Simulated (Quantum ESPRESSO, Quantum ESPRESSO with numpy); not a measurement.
# CaC2: deformation potentials from strained cells, part 3 of 3

Aim: how do the band edges of CaC2 move and split under small strains? The cell was relaxed beforehand at this level; its volume lies 8.4 % under that of the starting entry.

Quantum ESPRESSO 7.5; DFT LDA, scalar-relativistic, plane waves, PseudoDojo norm-conserving pseudopotentials.

So far. Step 2 (Ground state): At this level the gap is 2.39 eV on the k-mesh of the self-consistent run, which can miss the band edges. Step 3 (Effective masses): The refined gap is 2.393 eV, within a few meV of the value on the ground-state mesh.

### Step 15. Strained cell: along z, -1 %

Input file bands.in:

```
&control
  verbosity = 'high'
   calculation = 'bands'
   prefix = 'x'
   outdir = './tmp'
   pseudo_dir = './pseudo'
/
&system
  nbnd = 16
   ibrav = 0
   nat = 3
   ntyp = 2
   ecutwfc = 82.0
   occupations = 'fixed'
/
&electrons
  diago_full_acc = .true.
  diago_thr_init = 1.0d-9
   conv_thr = 1.0d-10
   mixing_beta = 0.7
   electron_maxstep = 100
/
ATOMIC_SPECIES
 Ca     40.0780  Ca.upf
 C      12.0110  C.upf
CELL_PARAMETERS angstrom
     1.884351770    1.087931001    3.816790257
    -1.884351770    1.087931001    3.816790257
     0.000000000   -2.175862003    3.816790257
ATOMIC_POSITIONS crystal
 Ca     0.000000000   0.000000000   0.000000000
 C      0.554444221   0.554444221   0.554444221
 C      0.445555779   0.445555779   0.445555779
K_POINTS crystal
 5
   0.000000000  0.500000000  0.500000000 1
   0.500000000  0.000000000  0.500000000 1
   0.500000000  0.500000000  0.000000000 1
   0.000000000  0.000000000  0.000000000 1
   0.500000000  0.500000000  0.500000000 1
```

On the command line:

```
> OMP_NUM_THREADS=1 mpirun -n 4 pw.x -nk 4 -in bands.in > bands.out
```

Output:

```text
[banner, memory and clock lines left out]
Program PWSCF v.7.5

     Atomic positions and unit cell read from directory:
     ./tmp/x.save/

     Message from routine setup:
     using ibrav=0 with symmetry is DISCOURAGED, use correct ibrav instead

     G-vector sticks info

     bravais-lattice index     =            0
     lattice parameter (alat)  =       8.3024  a.u.
     unit-cell volume          =     316.8177 (a.u.)^3
     number of atoms/cell      =            3
     number of atomic types    =            2
     number of electrons       =        18.00
[...]
k = 0.5829-0.3365 0.3837 (  3972 PWs)   bands (ev):

   -33.4512 -14.8770 -14.8168 -14.7062  -7.4126   1.2280   2.6333   3.4109
[...]
k = 0.0000 0.6731 0.3837 (  3972 PWs)   bands (ev):

[...]
k = 0.0000 0.0000 0.0000 (  3945 PWs)   bands (ev):

[...]
[... levels at further points cut ...]
          k = 0.0000 0.0000 0.5755 (  3962 PWs)   bands (ev):

   -33.4696 -14.9171 -14.6498 -14.6498  -7.3938  -0.4440   3.1708   3.1708
     4.9929  10.6245  10.8505  11.0041  11.0041  11.4917  11.4917  12.6688

     XML data file, pseudopotentials, collected wavefunctions
```

Wall time 2.8 s (4 MPI ranks of Arm Neoverse V1, shared host); peak memory 0.14 GiB; 11 s of CPU time.

From the highest filled level of the list; bands 1 to 9 are filled. Levels at the listed points:

```
 k1   k2   k3  band 7 (eV)  band 8 (eV)  band 9 (eV)  band 10 (eV)  band 11 (eV)  band 12 (eV)
  0  0.5  0.5        -2.36       -1.582        -1.53         2.365         3.835         4.739
0.5    0  0.5        -2.36       -1.582        -1.53         2.365         3.835         4.739
0.5  0.5    0        -2.36       -1.582        -1.53         2.365         3.835         4.739
  0    0    0       -2.732      -0.9827      -0.9827          2.79          2.79         4.136
0.5  0.5  0.5       -1.822       -1.822            0         5.632         5.858         6.011
```

### Step 16. Deformation potentials

Levels of different cells share no zero. Differences between bands need none; single edges are taken against the potential at the nuclei and a deep semicore band.

This step: DFT LDA, scalar-relativistic, plane waves, PseudoDojo norm-conserving pseudopotentials (Quantum ESPRESSO with numpy post-processing).

This step gave:

```yaml
modulus_for_uniform_scaling_voigt: 66.8 GPa
conduction_volume_potential: 4.811 eV, from the deepest semicore band
valence_volume_potential: 2.809 eV, from the deepest semicore band
longitudinal_constants: 115.6, 115.6, 114.6 GPa, along x, y and z of the run's Cartesian frame, ions relaxed
effective_acoustic_potentials: 4.71, 3.53 eV, electrons and holes, as the scattering model takes them: the volume part, with a shear part where a uniaxial potential or b and d were obtained; below cubic symmetry the r.m.s. over the strain directions that were run, each counted once
bulk_modulus: 66.8 GPa
volume_deformation_potential_of_the_gap: 2.002 eV, dE_gap/dlnV
pressure_coefficient_of_the_gap: -29.5 meV/GPa
```

Central differences at +-0.01; hydro per unit volume strain; mean over a degenerate set; potential at the nuclei: smooth potential under a Gaussian of 0.2 Å, mean over atoms; neither reference gives absolute potentials. Deformation, by row:

```
strain        band  point  kx (Å⁻¹)  ky (Å⁻¹)  kz (Å⁻¹)  dE/d(strain), from the electrostatic potential at the nuclei (eV)  the same from the deepest semicore band (eV)  lowest branch less the mean (eV)  highest branch less the mean (eV)
 hydro  conduction      F    -0.834    -0.481     0.543                                                              2.533                                         4.811                                 -                                  -
 hydro  conduction      Γ         0         0         0                                                              3.169                                         5.446                                 0                                  0
 hydro     valence      T         0         0    -0.815                                                              0.531                                         2.809                                 -                                  -
    xx  conduction      F    -0.834    -0.481     0.543                                                              3.847                                         6.043                                 -                                  -
    xx  conduction      F         0     0.963     0.543                                                              5.097                                         7.293                                 -                                  -
    xx  conduction      Γ         0         0         0                                                              2.072                                         4.268                            -2.626                              2.626
    xx     valence      T         0         0    -0.815                                                              2.631                                         4.827                                 -                                  -
    zz  conduction      F    -0.834    -0.481     0.543                                                             -0.927                                          1.51                                 -                                  -
    zz  conduction      Γ         0         0         0                                                              5.345                                         7.781                                 0                                  0
    zz     valence      T         0         0    -0.815                                                             -3.681                                        -1.244                                 -                                  -
```

One per cent more volume, by uniform scaling, moves the gap of 2.39 eV by +20 meV.

### Step 17. Results

```json
{
  "modulus for uniform scaling (Voigt)": "66.8 GPa",
  "conduction volume potential": "4.811 eV, from the deepest semicore band",
  "valence volume potential": "2.809 eV, from the deepest semicore band",
  "longitudinal constants": "115.6, 115.6, 114.6 GPa, along x, y and z of the run's Cartesian frame, ions relaxed",
  "effective acoustic potentials": "4.71, 3.53 eV, electrons and holes, as the scattering model takes them: the volume part, with a shear part where a uniaxial potential or b and d were obtained; below cubic symmetry the r.m.s. over the strain directions that were run, each counted once",
  "bulk modulus": "66.8 GPa",
  "volume deformation potential of the gap": "2.002 eV, dE_gap/dlnV",
  "pressure coefficient of the gap": "-29.5 meV/GPa"
}
```

**Reading.** The gap changes by 2.00 eV per unit of uniform volume strain, and by -30 meV per GPa of hydrostatic pressure. Uniform shrinking of the cell narrows the gap. Differences between bands need no reference. Shifts of a single edge depend on the reference, and neither one used here is absolute.

[Launcher and loader lines and one remark on files are left out of these logs.]

[Logs are printed without paths, hosts, clocks, repeated set-up lines and the standing remarks that a program may print on its own settings, such as how far it seeks lower states.]

[Hosts, paths, dates, database ids (printed as entryN), source tags and the programs' standing remarks are cut or masked in the printed files.]
